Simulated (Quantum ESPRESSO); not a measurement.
# Carriers in BaTe, part 3 of 5

Wanted: the gap, valleys, effective masses and constant-relaxation-time transport of BaTe.

Quantum ESPRESSO 7.5; DFT LDA, scalar-relativistic, plane waves, GBRV ultrasoft pseudopotentials.

So far, gap on the ground-state mesh (eV): step 2 (a first look on a coarse mesh) 0.709; step 3 (relaxation) 0.490. The relaxed cell has a = 4.124 Å (conventional setting).

### 4. Ground state

The self-consistent density of the unstrained cell, on which its band runs build.

Input file scf.in:

```
 &control
    calculation='scf',
    prefix='x',
    outdir='./tmp',
    pseudo_dir='./pseudo',
    tprnfor=.true.,
    tstress=.true.,
 /
 &system
    ibrav=0,
    nat=2,
    ntyp=2,
    ecutwfc=40.0,
    ecutrho=240.0,
    occupations='fixed',
    nbnd=10,
 /
 &electrons
    conv_thr=1.0d-12,
    mixing_beta=0.7,
    electron_maxstep=100,
 /
ATOMIC_SPECIES
 Ba    137.3270  Ba.upf
 Te    127.6000  Te.upf
CELL_PARAMETERS angstrom
     4.123972873    0.000000000    0.000000000
     0.000000000    4.123972873    0.000000000
     0.000000000    0.000000000    4.123972873
ATOMIC_POSITIONS crystal
 Ba     0.000000000   0.000000000   0.000000000
 Te     0.500000000   0.500000000   0.500000000
K_POINTS automatic
 6 6 6 0 0 0
```

Started as:

```bash
OMP_NUM_THREADS=1 mpirun -n 4 pw.x -nk 4 -in scf.in > scf.out
```

What it wrote:

```text
[banner, memory and clock lines left out]
Program PWSCF v.7.5

     Message from routine setup:
     using ibrav=0 with symmetry is DISCOURAGED, use correct ibrav instead

     G-vector sticks info

     bravais-lattice index     =            0
     lattice parameter (alat)  =       7.7932  a.u.
     unit-cell volume          =     473.3082 (a.u.)^3
     number of atoms/cell      =            2
     number of atomic types    =            2
     number of electrons       =        16.00
     number of Kohn-Sham states=           10
     kinetic-energy cutoff     =      40.0000  Ry
     charge density cutoff     =     240.0000  Ry
     scf convergence threshold =      1.0E-12
     mixing beta               =       0.7000
     number of iterations used =            8  plain     mixing
     Exchange-correlation= SLA  PZ   NOGX NOGC
                           (   1   1   0   0   0   0   0)

     celldm(1)=   7.793179  celldm(2)=   0.000000  celldm(3)=   0.000000
     celldm(4)=   0.000000  celldm(5)=   0.000000  celldm(6)=   0.000000

     crystal axes: (cart. coord. in units of alat)
               a(1) = (   1.000000   0.000000   0.000000 )
               a(2) = (   0.000000   1.000000   0.000000 )
               a(3) = (   0.000000   0.000000   1.000000 )

     reciprocal axes: (cart. coord. in units 2 pi/alat)
               b(1) = (  1.000000  0.000000  0.000000 )
               b(2) = (  0.000000  1.000000  0.000000 )
               b(3) = (  0.000000  0.000000  1.000000 )

     PseudoPot. # 1 for Ba read from file:
     ./pseudo/Ba.upf
     Pseudo is Ultrasoft + core correction, Zval = 10.0
     Using radial grid of  907 points,  7 beta functions with:
                l(1) =   0
                l(2) =   0
                l(3) =   1
                l(4) =   1
                l(5) =   2
                l(6) =   2
                l(7) =   3
     Q(r) pseudized with  6 coefficients,  rinner =    1.700   1.700   1.700
                                                       1.700   1.700   1.700
                                                       1.700

     PseudoPot. # 2 for Te read from file:
     ./pseudo/Te.upf
     Pseudo is Ultrasoft + core correction, Zval =  6.0
     Using radial grid of  891 points,  5 beta functions with:
                l(1) =   0
                l(2) =   0
                l(3) =   1
                l(4) =   1
                l(5) =   2
     Q(r) pseudized with  6 coefficients,  rinner =    1.800   1.800   1.800
                                                       1.800   1.800

     atomic species   valence    mass     pseudopotential
     Ba               10.00   137.32700     Ba( 1.00)
     Te                6.00   127.60000     Te( 1.00)

     48 Sym. Ops., with inversion, found

   Cartesian axes

     site n.     atom                  positions (alat units)
         1        Ba     tau(   1) = (   0.0000000   0.0000000   0.0000000  )
         2        Te     tau(   2) = (   0.5000000   0.5000000   0.5000000  )

     number of k points=    20
                       cart. coord. in units 2pi/alat
        k(    1) = (   0.0000000   0.0000000   0.0000000), wk =   0.0092593
        k(    2) = (   0.0000000   0.0000000   0.1666667), wk =   0.0555556
        k(    3) = (   0.0000000   0.0000000   0.3333333), wk =   0.0555556
        k(    4) = (   0.0000000   0.0000000  -0.5000000), wk =   0.0277778
        k(    5) = (   0.0000000   0.1666667   0.1666667), wk =   0.1111111
        k(    6) = (   0.0000000   0.1666667   0.3333333), wk =   0.2222222
        k(    7) = (   0.0000000   0.1666667  -0.5000000), wk =   0.1111111
        k(    8) = (   0.0000000   0.3333333   0.3333333), wk =   0.1111111
        k(    9) = (   0.0000000   0.3333333  -0.5000000), wk =   0.1111111
        k(   10) = (   0.0000000  -0.5000000  -0.5000000), wk =   0.0277778
        k(   11) = (   0.1666667   0.1666667   0.1666667), wk =   0.0740741
        k(   12) = (   0.1666667   0.1666667   0.3333333), wk =   0.2222222
        k(   13) = (   0.1666667   0.1666667  -0.5000000), wk =   0.1111111
        k(   14) = (   0.1666667   0.3333333   0.3333333), wk =   0.2222222
        k(   15) = (   0.1666667   0.3333333  -0.5000000), wk =   0.2222222
        k(   16) = (   0.1666667  -0.5000000  -0.5000000), wk =   0.0555556
        k(   17) = (   0.3333333   0.3333333   0.3333333), wk =   0.0740741
        k(   18) = (   0.3333333   0.3333333  -0.5000000), wk =   0.1111111
        k(   19) = (   0.3333333  -0.5000000  -0.5000000), wk =   0.0555556
        k(   20) = (  -0.5000000  -0.5000000  -0.5000000), wk =   0.0092593

     Dense  grid:    29711 G-vectors     FFT dimensions: (  40,  40,  40)

     Smooth grid:    16279 G-vectors     FFT dimensions: (  32,  32,  32)

     Initial potential from superposition of free atoms

     starting charge      15.9871, renormalised to      16.0000

     negative rho (up, down):  9.757E-02 0.000E+00
     Starting wfcs are   17 randomized atomic wfcs

     per-process dynamical memory:    26.9 Mb

     Self-consistent Calculation

     iteration #  1     ecut=    40.00 Ry     beta= 0.70
     Davidson diagonalization with overlap
     ethr =  1.00E-02,  avg # of iterations =  2.1

     Threshold (ethr) on eigenvalues was too large:
     Diagonalizing with lowered threshold

     Davidson diagonalization with overlap
     ethr =  1.97E-04,  avg # of iterations =  2.5

     negative rho (up, down):  9.186E-02 0.000E+00

     total energy              =     -97.12858237 Ry
     estimated scf accuracy    <       0.02866443 Ry

     iteration #  2     ecut=    40.00 Ry     beta= 0.70
     Davidson diagonalization with overlap
     ethr =  1.79E-04,  avg # of iterations =  2.9

     negative rho (up, down):  9.048E-02 0.000E+00

     total energy              =     -97.13608585 Ry
     estimated scf accuracy    <       0.00724520 Ry

     iteration #  3     ecut=    40.00 Ry     beta= 0.70
     Davidson diagonalization with overlap
     ethr =  4.53E-05,  avg # of iterations =  2.0

     negative rho (up, down):  8.897E-02 0.000E+00

     total energy              =     -97.13742348 Ry
     estimated scf accuracy    <       0.00020585 Ry

     iteration #  4     ecut=    40.00 Ry     beta= 0.70
     Davidson diagonalization with overlap
     ethr =  1.29E-06,  avg # of iterations =  5.4

     negative rho (up, down):  8.897E-02 0.000E+00

     total energy              =     -97.13751310 Ry
     estimated scf accuracy    <       0.00024090 Ry

     iteration #  5     ecut=    40.00 Ry     beta= 0.70
     Davidson diagonalization with overlap
     ethr =  1.29E-06,  avg # of iterations =  2.3

     negative rho (up, down):  8.896E-02 0.000E+00

     total energy              =     -97.13753696 Ry
     estimated scf accuracy    <       0.00001334 Ry

     iteration #  6     ecut=    40.00 Ry     beta= 0.70
     Davidson diagonalization with overlap
     ethr =  8.34E-08,  avg # of iterations =  4.0

     negative rho (up, down):  8.896E-02 0.000E+00

     total energy              =     -97.13754490 Ry
     estimated scf accuracy    <       0.00000493 Ry

     iteration #  7     ecut=    40.00 Ry     beta= 0.70
     Davidson diagonalization with overlap
     ethr =  3.08E-08,  avg # of iterations =  2.0

     negative rho (up, down):  8.896E-02 0.000E+00

     total energy              =     -97.13754544 Ry
     estimated scf accuracy    <       0.00000033 Ry

     iteration #  8     ecut=    40.00 Ry     beta= 0.70
     Davidson diagonalization with overlap
     ethr =  2.09E-09,  avg # of iterations =  3.3

     negative rho (up, down):  8.896E-02 0.000E+00

     total energy              =     -97.13754551 Ry
     estimated scf accuracy    <       0.00000004 Ry

     iteration #  9     ecut=    40.00 Ry     beta= 0.70
     Davidson diagonalization with overlap
     ethr =  2.51E-10,  avg # of iterations =  3.1

     negative rho (up, down):  8.896E-02 0.000E+00

     total energy              =     -97.13754553 Ry
     estimated scf accuracy    <          7.3E-10 Ry

     iteration # 10     ecut=    40.00 Ry     beta= 0.70
     Davidson diagonalization with overlap
     ethr =  4.56E-12,  avg # of iterations =  4.6

     negative rho (up, down):  8.896E-02 0.000E+00

     total energy              =     -97.13754553 Ry
     estimated scf accuracy    <          5.6E-10 Ry

     iteration # 11     ecut=    40.00 Ry     beta= 0.70
     Davidson diagonalization with overlap
     ethr =  3.48E-12,  avg # of iterations =  1.6

     negative rho (up, down):  8.896E-02 0.000E+00

     total energy              =     -97.13754553 Ry
     estimated scf accuracy    <          1.8E-10 Ry

     iteration # 12     ecut=    40.00 Ry     beta= 0.70
     Davidson diagonalization with overlap
     ethr =  1.11E-12,  avg # of iterations =  2.2

     negative rho (up, down):  8.896E-02 0.000E+00

     total energy              =     -97.13754553 Ry
     estimated scf accuracy    <          2.0E-11 Ry

     iteration # 13     ecut=    40.00 Ry     beta= 0.70
     Davidson diagonalization with overlap
     ethr =  1.25E-13,  avg # of iterations =  3.1

     negative rho (up, down):  8.896E-02 0.000E+00

     total energy              =     -97.13754553 Ry
     estimated scf accuracy    <          1.6E-12 Ry

     iteration # 14     ecut=    40.00 Ry     beta= 0.70
     Davidson diagonalization with overlap
     ethr =  1.00E-13,  avg # of iterations =  1.0

     negative rho (up, down):  8.896E-02 0.000E+00

     total energy              =     -97.13754553 Ry
     estimated scf accuracy    <          1.5E-12 Ry

     iteration # 15     ecut=    40.00 Ry     beta= 0.70
     Davidson diagonalization with overlap
     ethr =  1.00E-13,  avg # of iterations =  1.0

     negative rho (up, down):  8.896E-02 0.000E+00

     End of self-consistent calculation

          k = 0.0000 0.0000 0.0000 (  2007 PWs)   bands (ev):

   -19.7948  -4.7581  -4.7581  -4.7581  -2.6439   7.7464   7.7464   7.7464
     8.5735   8.5735

          k = 0.0000 0.0000 0.1667 (  2016 PWs)   bands (ev):

   -19.7844  -5.0179  -4.7395  -4.7395  -2.3561   6.4144   7.5865   7.5865
     8.7478   9.5650

          k = 0.0000 0.0000 0.3333 (  2028 PWs)   bands (ev):

   -19.7635  -5.4298  -4.7018  -4.7018  -1.8428   4.9574   7.2766   7.2766
     9.1966  11.3707

          k = 0.0000 0.0000-0.5000 (  2040 PWs)   bands (ev):

   -19.7530  -5.6050  -4.6827  -4.6827  -1.5874   4.3667   7.1269   7.1269
     9.5212  13.4170

          k = 0.0000 0.1667 0.1667 (  2011 PWs)   bands (ev):

   -19.7742  -5.0508  -4.8902  -4.7221  -2.1675   6.1985   6.8432   7.5306
     9.2686  10.1725

          k = 0.0000 0.1667 0.3333 (  2024 PWs)   bands (ev):

   -19.7537  -5.3675  -4.8711  -4.6868  -1.8354   5.1652   6.7415   7.3889
     9.6204  11.5517

          k = 0.0000 0.1667-0.5000 (  2022 PWs)   bands (ev):

   -19.7434  -5.5269  -4.8373  -4.6689  -1.6788   4.7033   6.7199   7.3053
     9.7263  12.1834

          k = 0.0000 0.3333 0.3333 (  2011 PWs)   bands (ev):

   -19.7340  -5.2711  -5.1408  -4.6563  -1.8572   5.4739   6.1800   7.6314
     9.6932  11.1838

          k = 0.0000 0.3333-0.5000 (  2032 PWs)   bands (ev):

   -19.7240  -5.3554  -5.1252  -4.6410  -1.8848   5.4662   6.1633   7.7602
     9.4284  11.1239

          k = 0.0000-0.5000-0.5000 (  2048 PWs)   bands (ev):

   -19.7142  -5.2600  -5.2600  -4.6269  -2.0013   5.9613   5.9613   8.0830
     8.8904  10.7072

          k = 0.1667 0.1667 0.1667 (  2028 PWs)   bands (ev):

   -19.7642  -5.0584  -4.8685  -4.8685  -2.0413   6.3185   6.7152   6.7152
    10.0642  10.0642

          k = 0.1667 0.1667 0.3333 (  2020 PWs)   bands (ev):

   -19.7440  -5.3108  -4.8729  -4.8242  -1.8226   5.3827   6.4413   7.0254
    10.0330  11.1194

          k = 0.1667 0.1667-0.5000 (  2006 PWs)   bands (ev):

   -19.7339  -5.4583  -4.8351  -4.8016  -1.7229   4.9454   6.2999   7.2996
    10.0856  11.4789

          k = 0.1667 0.3333 0.3333 (  2016 PWs)   bands (ev):

   -19.7246  -5.2239  -5.1131  -4.8015  -1.8204   5.5587   5.9154   6.8655
    10.1739  11.3225

          k = 0.1667 0.3333-0.5000 (  2032 PWs)   bands (ev):

   -19.7148  -5.3101  -5.0988  -4.7795  -1.8303   5.4064   5.7886   7.0375
     9.8751  11.1593

          k = 0.1667-0.5000-0.5000 (  2028 PWs)   bands (ev):

   -19.7051  -5.2294  -5.2294  -4.7610  -1.8950   5.6286   5.6286   6.8259
     9.5747  11.4554

          k = 0.3333 0.3333 0.3333 (  2028 PWs)   bands (ev):

   -19.7057  -5.1417  -5.0564  -5.0564  -1.7504   5.4425   5.4425   6.0713
    10.8568  11.4718

          k = 0.3333 0.3333-0.5000 (  2028 PWs)   bands (ev):

   -19.6962  -5.2159  -5.0581  -5.0274  -1.7169   5.1969   5.2275   5.9231
    11.0005  11.5818

          k = 0.3333-0.5000-0.5000 (  2016 PWs)   bands (ev):

   -19.6868  -5.1669  -5.1669  -5.0145  -1.6579   5.0677   5.0677   5.3851
    11.3728  12.4035

          k =-0.5000-0.5000-0.5000 (  2008 PWs)   bands (ev):

   -19.6776  -5.1348  -5.1348  -5.1348  -1.5237   4.8219   4.8219   4.8219
    13.0269  13.0269

     highest occupied, lowest unoccupied level (ev):     8.0830    8.5735

!    total energy              =     -97.13754553 Ry
     estimated scf accuracy    <          1.2E-13 Ry

     The total energy is the sum of the following terms:
     one-electron contribution =       0.22438483 Ry
     hartree contribution      =       6.79014078 Ry
     xc contribution           =     -42.28967112 Ry
     ewald contribution        =     -61.86240002 Ry

     convergence has been achieved in  15 iterations

     negative rho (up, down):  8.896E-02 0.000E+00

     Forces acting on atoms (cartesian axes, Ry/au):

     atom    1 type  1   force =     0.00000000    0.00000000    0.00000000
     atom    2 type  2   force =     0.00000000    0.00000000    0.00000000

     Total force =     0.000000     Total SCF correction =     0.000000

     Computing stress (Cartesian axis) and pressure

     negative rho (up, down):  8.896E-02 0.000E+00
          total   stress  (Ry/bohr**3)                   (kbar)     P=       -0.19
  -0.00000129   0.00000000   0.00000000           -0.19        0.00        0.00
   0.00000000  -0.00000129   0.00000000            0.00       -0.19        0.00
   0.00000000   0.00000000  -0.00000129            0.00        0.00       -0.19

     XML data file, charge density, pseudopotentials, collected wavefunctions
```

Run time: 5 s. Hardware: 4 MPI ranks of Arm Neoverse V2, shared host; peak memory 0.11 GiB; 20 s of CPU time.

At this level the gap is 0.49 eV on the k-mesh of the self-consistent run, which can miss the band edges.

(Part 3 of 5 ends here.)

[Launcher and loader lines and one remark on files are left out of these logs.]

[Logs are printed without paths, hosts, clocks, repeated set-up lines and the standing remarks that a program may print on its own settings, such as how far it seeks lower states.]

[Hosts, paths, dates, database ids (printed as entryN), source tags and the programs' standing remarks are cut or masked in the printed files.]
